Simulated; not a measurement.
# Ca_Ce (−1) in a 54-atom cell of Cs2CeCl6 (P-3m1), part 2 of 3

Wanted: the geometry of Ca_Ce at charge −1 in Cs2CeCl6 (P-3m1), and the states that it brings. We take a cell of 54 host atoms with 1 Ce taken out and 1 Ca put in.

Plane-wave PAW DFT, PBEsol+U (5 eV) and PBE0; relaxation and single points of a defect supercell at fixed charge in a uniform background.

So far: Starting point; Relaxing the atoms, PBEsol+U (5 eV).

In doubt: a part-filled 4f shell, where there is one, can sit in one of many states, so energies may not be the lowest and differences between runs may mislead; derivatives with an open 4f shell can jump between states, which bears on forces and vibrations.

## 2. Relaxing the atoms, PBEsol+U (5 eV) (continued)

Level of this step: plane-wave PAW DFT, PBEsol+U; relaxation of all atoms of a supercell at fixed charge in a uniform background; PAW set soft_1.

The steps of the relaxation:

| step | energy less that of the first step (eV) | largest force component (eV/Å) |
| --- | --- | --- |
| 1 | 0.0000 | 0.7430 |
| 2 | -0.5424 | 0.1272 |
| 3 | -0.5902 | 0.0631 |
| 4 | -0.6109 | 0.0089 |

The atoms that moved most (Å, from the sites as typed, ahead of the random displacement, the mean shift of all atoms taken out):

| atom | dx | dy | dz | length |
| --- | --- | --- | --- | --- |
| Cs29 | -0.146 | 0.082 | -0.075 | 0.184 |
| Cs28 | 0.145 | 0.086 | -0.071 | 0.183 |
| Cs6 | -0.147 | -0.080 | 0.073 | 0.183 |
| Cs4 | 0.002 | 0.166 | 0.073 | 0.181 |
| Cs30 | 0.000 | -0.165 | -0.071 | 0.180 |
| Cs5 | 0.141 | -0.079 | 0.074 | 0.178 |
| Cs33 | -0.022 | -0.015 | -0.074 | 0.079 |
| Cl50 | -0.055 | 0.034 | 0.041 | 0.077 |

The largest force component ends at 0.0089 eV/Å, within the tolerance of 0.02 eV/Å. The energy fell by 0.61 eV, counted from the randomly displaced start.

Neighbours of Ca35 at the end:

| atom | distance (Å) |
| --- | --- |
| Cl53 | 2.684 |
| Cl50 | 2.684 |
| Cl46 | 2.685 |
| Cl16 | 2.685 |
| Cl14 | 2.685 |
| Cl11 | 2.685 |
| Cs28 | 4.389 |
| Cs30 | 4.391 |
| Cs6 | 4.393 |
| Cs29 | 4.393 |
| Cs5 | 4.394 |
| Cs4 | 4.396 |

## 3. Single point on the relaxed structure

The energy is taken again at one point at (¼, ¼, ¼), on the same structure. This run also reports how far each state near the gap is spread, and the spin density at the nuclei.

The sampling is now one point at (¼, ¼, ¼).

File qm1_M1.semi/input.yaml:

```yaml
crystal:
  checkpoint: "../qm1_M1.relax_smeared.run"
  host: checkpoint
total_charge: -1
basis:
  ecutwfc: 420
  xc_grid: 2
hamiltonian:
  xc: pbesol
  hubbard:
    sites: [{ species: Ce, l: f, u_eff: 5.0 }]
    projectors: ortho-atomic
  pseudopotentials: { kind: paw, paw: { folder: soft_1 }, xc_functional: pbe }
kpoints:
  mp_grid: { grid: [1, 1, 1], shift: [0.25, 0.25, 0.25] }
magnetization:
  spin_polarized: true
  initial_magnetization: 1
  spin_locking: { lock_magnetization: hard }
scf:
  occupations: { method: fermi_dirac, width: 0.01 }
  max_iter: 100
output:
  forces: true
  charged_corrections:
    epsilon: [3.27, 3.27, 3.08]
    static_epsilon: [9.02, 9.02, 7.33]
    defect_position: [0.333333, 0.666667, 0.5]
  eigenvalues: true
  eigenstates: { localisation: true }
  populations: true
  efg: {}
  write_density: true
  write_potential: true
  volumetric_format: npy
checkpoint:
  read: "../qm1_M1.relax_smeared.run"
  write: "../qm1_M1.semi.run"
  compress: false
  write_wavefunctions: false
  write_every: 100000
```

Run with:

```bash
$ dft run input.yaml --threads 8 --pin off --max-ram 17899MiB --backend cpu --events-out ev --progress --plain --runs-dir out
```

Numbers of over 12 decimals in the logs are rounded to 6 here.

Log:

```text
[...]
crystal.checkpoint: the structure is that of <dir>, a `relax` run, at its step 4: its result, under pbesol at a charge of -1 e; 54 atoms read, 0 with a starting moment; crystal.structure_sha256 for this input is
Cs, Ce: output.efg is read without spin–orbit coupling, which moves field gradients at and beside such atoms by some per cent and up to a factor of two; PAW files take it under magnetization.noncollinear and magnetization.spin_orbit
[...]
Crystal: 54 atoms, lattice volume = 1724.988 Å³
Basis set: ecut = 420 eV, 33845 PW (Γ), exchange–correlation on 180×180×162 points (8 copies of the dense FFT grid, shifted against one another)
Bands: 270, of which v1, the nominal top of the filled ones, is band 216 counted from 1 (215 counted from 0)
Symmetry: 1 space group operations
[...]
k-points: 1
[...]
Stability of the state it starts from, as read at its close in the collinear treatment: not read negative (Ritz values of 1 − χ₀K, real part plus size of imaginary part, from 1.0 to 1.1, by its mixing steps under no symmetry); [...]
Starting moments: Σ|m| = 1 μB on 54 of 54 sites; this step starts from the density that it was given
[...]
iter 1 solved again at ethr=1.87e-6 eV; its pass at ethr=3.10e-3 eV (dr2=8.06e-3 eV) is discarded
SCF iter   1: F=—  HF=-139531.188027 eV  |F-HF|=—  |Δ(HF+E_count)|=         —  Δρ=2.55e-4 (↑7.23e-5 ↓2.55e-4)  dr2=1.77e-3  dr2_m=2.48e-4  M=1.000 μB ∫|m|=1.054 μB  β_m=0.30  ethr=1.87e-6  ⟨swp⟩=8.5  Hψ=4280  notcnv=0  defer=7
[...]
spin=Collinear: Kerker preconditioning applied to the charge; magnetization (m = ρ↑ − ρ↓) channel mixes plain (no charge-response kernel on spin).
SCF iter   2: F=—  HF=-139531.187911 eV  |F-HF|=—  |Δ(HF+E_count)|=   1.16e-4  Δρ=1.81e-4 (↑3.42e-5 ↓1.81e-4)  dr2=8.64e-4  dr2_m=1.35e-4  M=1.000 μB ∫|m|=1.055 μB  β_m=0.47  ethr=4.10e-7  ⟨swp⟩=2.0  Hψ=840  notcnv=0  defer=5
[...]
SCF iter  16: F=-139531.186838 eV  HF=-139531.186838 eV  |F-HF|=6.09e-8  |Δ(HF+E_count)|=   1.85e-8  Δρ=1.13e-6 (↑5.04e-7 ↓1.13e-6)  dr2=9.44e-8  dr2_m=4.16e-9  M=1.000 μB ∫|m|=1.056 μB  ethr=2.32e-11  ⟨swp⟩=25.0  Hψ=4082  notcnv=0
SCF 1 converged in 16 iterations: F = -139531.186838 eV  dr2 = 9.44e-8
[...]
SCF converged after 16 iterations
[...]
Magnetization: 1.0000 μB (216.0000 up, 215.0000 down)
Absolute magnetization: 1.0568 μB (∫|ρ↑−ρ↓|, with the PAW one-centre terms)
[...]
Per-site moments (μB) at R_I (Å): [(-1.501077742734369e-5, 1.452915), (-8.758284890886044e-6, 1.454023), (3.514166990807542e-6, 1.449510), [... 51 left out ...]
Free energy (F): -139531.186838 eV
[...]
Internal energy: -139531.172957 eV  (E = F + TS)
E sigma→0 (E₀):  -139531.179897 eV
Entropy (-TS):   -0.013881 eV (-0.257 meV/atom)
Fermi energy:    2.576992 (↑ 3.312820, ↓ 2.576992) eV
[...]
--- Forces (eV/Å), atoms counted from 1 ---
  atom   1  Cs    -0.00243659    -0.00256745     0.00070866
  atom   2  Cs     0.00249624    -0.00271344     0.00089340
  [... 3 atoms left out ...]
  atom   6  Cs     0.00178741    -0.00037017    -0.00109524
  [... 4 atoms left out ...]
  atom  11  Cl    -0.00048213    -0.00467568    -0.01194804
  [... 2 atoms left out ...]
  atom  14  Cl    -0.00020040    -0.00148418    -0.01169865
  [... 1 atom left out ...]
  atom  16  Cl     0.00034430     0.00302609    -0.00897391
  [... 12 atoms left out ...]
  atom  29  Cs     0.00021305     0.00111708     0.00064343
  atom  30  Cs     0.00025067     0.00051712    -0.00200137
  [... 4 atoms left out ...]
  atom  35  Ca     0.00045687     0.00137065    -0.00107828
  [... 10 atoms left out ...]
  atom  46  Cl     0.00102516     0.00138675     0.00908552
  [... 3 atoms left out ...]
  atom  50  Cl     0.00124363    -0.00456228     0.01323320
  [... 2 atoms left out ...]
  atom  53  Cl    -0.00265521    -0.00057506     0.01510083
  [... 1 atom left out ...]
  max |Σ_I F_I| component: 1.79e-5 eV/Å
--- PAW observables at the nuclei: V_zz in 10²¹ V/m², potentials from the cell's mean, atoms counted from 1 ---
  [... 10 lines on atoms farther from the defect left out ...]
  atom   6  Cs V_zz =    -1.318324   η = 0.6033   by run symmetry: allowed
            electrostatic potential = -9373.697859 V   contact ρ = 2042331.644012 e/Å³   contact ρ_s (e/Å³): all electrons -0.043630, valence -0.043610
  [... 8 lines on atoms farther from the defect left out ...]
  atom  11  Cl V_zz =    +3.767556   η = 0.0389   by run symmetry: allowed
[...]
atom  14  Cl V_zz =    +3.750521   η = 0.0613   by run symmetry: allowed
[...]
atom  16  Cl V_zz =    +3.725456   η = 0.0673   by run symmetry: allowed
[...]
atom  29  Cs V_zz =    -1.337802   η = 0.6239   by run symmetry: allowed
[...]
atom  30  Cs V_zz =    -1.216527   η = 0.6471   by run symmetry: allowed
[...]
atom  35  Ca V_zz =    +0.407517   η = 0.0397   by run symmetry: allowed
[...]
atom  46  Cl V_zz =    +3.806225   η = 0.0191   by run symmetry: allowed
[...]
atom  50  Cl V_zz =    +3.480571   η = 0.0744   by run symmetry: allowed
[...]
atom  53  Cl V_zz =    +3.474685   η = 0.0911   by run symmetry: allowed
[...]
F Makov-Payne    = n/a  (the rows are of the electrons' constant alone; dft place-levels tells what screens the charge)
[...]
--- Band table (eV) ---
[...]
Occupation matrices written to <dir>
--- Löwdin populations: 54 sites ---
  site symbol       q [e]    m [muB]
     0     Cs      8.2238    -0.0002
     1     Cs      8.2238    -0.0002
  [... 3 atoms left out ...]
     5     Cs      8.2278    -0.0004
  [... 4 atoms left out ...]
    10     Cl      7.6003     0.1536
  [... 2 atoms left out ...]
    13     Cl      7.5991     0.1553
  [... 1 atom left out ...]
    15     Cl      7.5989     0.1556
  [... 12 atoms left out ...]
    28     Cs      8.2278    -0.0004
    29     Cs      8.2281    -0.0005
  [... 4 atoms left out ...]
    34     Ca      8.3727    -0.0021
  [... 10 atoms left out ...]
    45     Cl      7.6010     0.1524
  [... 3 atoms left out ...]
    49     Cl      7.6038     0.1490
  [... 2 atoms left out ...]
    52     Cl      7.6034     0.1495
  [... 1 atom left out ...]
  spilling = 0.003667 (of n_electrons = 431.000000)
```

The job ended after 60 s (8 threads of Arm Neoverse V2, shared host; peak memory 4.8 GiB).

The column dr2 measures how far the density is from self-consistency, as an energy; F and HF (Harris–Foulkes) agree once it is small.

Under PBEsol+U (5 eV) at one point at (¼, ¼, ¼) the largest force component on this structure is 0.02 eV/Å.

States next to the filling edge at the first k-point, on the run's own zero (eigenstates.tsv). The participation number counts the atoms that a state is spread over, of 54; bands count from 0.

| spin | band | energy (eV) | occupation | participation | largest share on | share |
| --- | --- | --- | --- | --- | --- | --- |
| down | 210 | 2.452 | 1.00 | 6.8 | Cl11 | 0.23 |
| down | 211 | 2.470 | 1.00 | 7.7 | Cl50 | 0.18 |
| down | 212 | 2.482 | 1.00 | 8.2 | Cl53 | 0.15 |
| down | 213 | 2.485 | 1.00 | 8.4 | Cl50 | 0.15 |
| down | 214 | 2.577 | 0.51 | 6.8 | Cl14 | 0.19 |
| down | 215 | 2.577 | 0.49 | 6.9 | Cl11 | 0.22 |
| down | 216 | 4.218 | 0.00 | 3.4 | Ce8 | 0.41 |
| down | 217 | 4.220 | 0.00 | 3.4 | Ce8 | 0.41 |
| down | 218 | 4.224 | 0.00 | 3.2 | Ce8 | 0.47 |
| down | 219 | 4.241 | 0.00 | 3.7 | Ce7 | 0.38 |
| down | 220 | 4.247 | 0.00 | 2.6 | Ce9 | 0.49 |
| up | 210 | 2.347 | 1.00 | 8.1 | Cl50 | 0.16 |
| up | 211 | 2.354 | 1.00 | 8.1 | Cl11 | 0.19 |
| up | 212 | 2.371 | 1.00 | 8.8 | Cl16 | 0.15 |
| up | 213 | 2.397 | 1.00 | 9.0 | Cl53 | 0.15 |
| up | 214 | 2.405 | 1.00 | 7.9 | Cl46 | 0.20 |
| up | 215 | 2.409 | 1.00 | 8.7 | Cl50 | 0.17 |
| up | 216 | 4.219 | 0.00 | 3.6 | Ce7 | 0.34 |
| up | 217 | 4.220 | 0.00 | 3.4 | Ce8 | 0.40 |
| up | 218 | 4.227 | 0.00 | 3.2 | Ce8 | 0.48 |
| up | 219 | 4.243 | 0.00 | 3.8 | Ce7 | 0.33 |
| up | 220 | 4.247 | 0.00 | 2.6 | Ce9 | 0.50 |

Löwdin populations of the atoms near the centre, and their excess over far atoms of the same element, which can also hold differences between inequivalent host sites (the log counts sites from 0):

| atom | distance from the centre (Å) | electrons | excess |
| --- | --- | --- | --- |
| Ca35 | 0.01 | 8.373 | - |
| Cl53 | 2.67 | 7.603 | 0.278 |
| Cl46 | 2.68 | 7.601 | 0.275 |
| Cl14 | 2.68 | 7.599 | 0.274 |
| Cl50 | 2.69 | 7.604 | 0.278 |
| Cl11 | 2.69 | 7.600 | 0.275 |
| Cl16 | 2.70 | 7.599 | 0.273 |
| Cs29 | 4.38 | 8.228 | 0.004 |

The largest moments in the atoms' spheres: Cl16 0.13, Cl14 0.13, Cl11 0.12, Cl46 0.12, Cl53 0.12, Cl50 0.12 μB.

Contact couplings A = (2/3) μ0 ge μB gN μN ρs / (2S h), for each element's most abundant magnetic isotope:

| atom | isotope | distance from the centre (Å) | contact spin density (e/Å³) | A (MHz) |
| --- | --- | --- | --- | --- |
| Cs4 | 133Cs | 4.40 | -0.0461 | -4.0 |
| Cs30 | 133Cs | 4.39 | -0.0455 | -4.0 |
| Cs6 | 133Cs | 4.39 | -0.0436 | -3.8 |
| Cs28 | 133Cs | 4.39 | -0.0434 | -3.8 |
| Cs29 | 133Cs | 4.38 | -0.0433 | -3.8 |
| Cs5 | 133Cs | 4.40 | -0.0432 | -3.8 |
| Cl16 | 35Cl | 2.70 | 0.0344 | 2.2 |
| Cl14 | 35Cl | 2.68 | 0.0343 | 2.2 |
| Cl11 | 35Cl | 2.69 | 0.0340 | 2.2 |
| Cl46 | 35Cl | 2.68 | 0.0337 | 2.2 |

Spin density in the ac plane at fractional y = 0.667, through the centre, with atoms of Cs and Ce and Cl and Ca within 0.45 Å of it.

Ten even steps from '0' (-0.001 e/Å³) to '9' (0.067 e/Å³), each cell a mean:
```
000000000000000000000000000000000000
000000000000000000000000000000000000
000000000000000000000000000000000000
000000000000000000000000000000000000
000000000000000000000000000000000000
000000000000000000000000000000000000
000000000000000011100000000000000000
000000000000000147610000000000000000
000000000000000157411000000000000000
000000000000000001596100000000000000
000000000000000001463100000000000000
000000000000000000010000000000000000
000112100000000000000000000000000000
001378300000000000000000000000000000
001376221000000000000000000000000000
000002983100000000000000000000000000
000002542000000000000000000000000000
000000100000000000000000000000000000
000000000000000000000000000000000000
000000000000000000000000000000000000
000000000000000000000000000000000000
000000000000000000000000000000000000
000000000000000000000000000000000000
000000000000000000000000000000000000
```
Columns run along a (12.9 Å), rows up along c (12.0 Å). Atoms in or near the plane, at fractional coordinates: Cs at (0.00, 0.14), Cs at (0.65, 0.37), Ce at (0.33, 0.00), Cl at (0.16, 0.38), Cl at (0.50, 0.12), Cs at (0.01, 0.63), Cs at (0.66, 0.86), Ca at (0.33, 0.50), Cl at (0.16, 0.88), Cl at (0.51, 0.62).

Valence density in the ac plane at fractional y = 0.667, through the centre, with atoms of Cs and Ce and Cl and Ca within 0.45 Å of it. It is the smooth field of the valence electrons, not physical close to the nuclei.

Ten steps, logarithmic in the rise over the least value, from '0' (-0.1 e/Å³) to '9' (5.9 e/Å³), each cell a mean:
```
223345544577776433333334443322222222
233467765556665333233456665332222222
234576676444433333234565466432223332
233567775433333332234664366432223322
223345554322222222233566665432222222
333333333222222223333344543322222233
554332222222222334443333333222222344
666533222222223456665432222222223456
246543223332233567676433223332233566
556543233333433567776433223332223466
665433223357765456665332222222223356
443333333489996433433333332222222333
333344444479986333333445443322222223
233467765446654332234566665332222222
234576676433333332334663465432223332
234577775432223322334665565432223322
233456654322222222233566654322222222
333333333222222223333344433222222333
554333222222222334443333322222223455
666432222222223456665332222222233566
056533233333333567676432223332234564
666433233344544577676432223332233566
554332333467776556665332222222223455
333333334677777544443333332222222333
```
Columns run along a (12.9 Å), rows up along c (12.0 Å). Atoms in or near the plane, at fractional coordinates: Cs at (0.00, 0.14), Cs at (0.65, 0.37), Ce at (0.33, 0.00), Cl at (0.16, 0.38), Cl at (0.50, 0.12), Cs at (0.01, 0.63), Cs at (0.66, 0.86), Ca at (0.33, 0.50), Cl at (0.16, 0.88), Cl at (0.51, 0.62).

Electrostatic potential energy in the ac plane at fractional y = 0.667, through the centre, with atoms of Cs and Ce and Cl and Ca within 0.45 Å of it. With pseudopotentials it is smooth inside the atoms' cores, unlike the true potential.

Ten even steps from '0' (-36 eV) to '9' (10 eV), each cell a mean:
```
999998887410002689999988788999999999
999852147742235899998754446899999999
999710005887778999998533334789999999
999830027999999999998533334789999999
999987789999999999998643346899999999
999999999999999999999877678999999999
667899999999999999999999999999999987
334689999999999974347999999999999753
333589999999999840003899999999998643
333589999988788840004999999999998743
445799999852247886568999999999999865
888999998610004899999999999999999988
999999998720005899999876788999999999
999852258875467899998543347899999999
999710016998889999987433335899999999
999720027999999999997433335899999999
999986689999999999998644457899999999
899999999999999999999888889999999998
567899999999999999999999999999999875
334799999999999975458999999999998643
333689999998899830004999999999998533
334789999876567730005999999999998633
567899998621014775458999999999999875
889999987400001688999999999999999998
```
Columns run along a (12.9 Å; values clipped at the 3rd and 97th percentile), rows up along c (12.0 Å). Atoms in or near the plane, at fractional coordinates: Cs at (0.00, 0.14), Cs at (0.65, 0.37), Ce at (0.33, 0.00), Cl at (0.16, 0.38), Cl at (0.50, 0.12), Cs at (0.01, 0.63), Cs at (0.66, 0.86), Ca at (0.33, 0.50), Cl at (0.16, 0.88), Cl at (0.51, 0.62).

[end of part 2 of 3]

[Logs are printed without paths, hosts, clocks, repeated set-up lines and the standing remarks that a program may print on its own settings, such as how far it seeks lower states.]

[Hosts, paths, dates, database ids (printed as entryN), source tags and the programs' standing remarks are cut or masked in the printed files.]

[A defect's name tells the site on which it was built; relaxed atoms can leave that site.]

[For some hosts the program warned that the k-mesh of the response run may be too coarse for force constants and the static dielectric constant; such warnings are not shown here.]
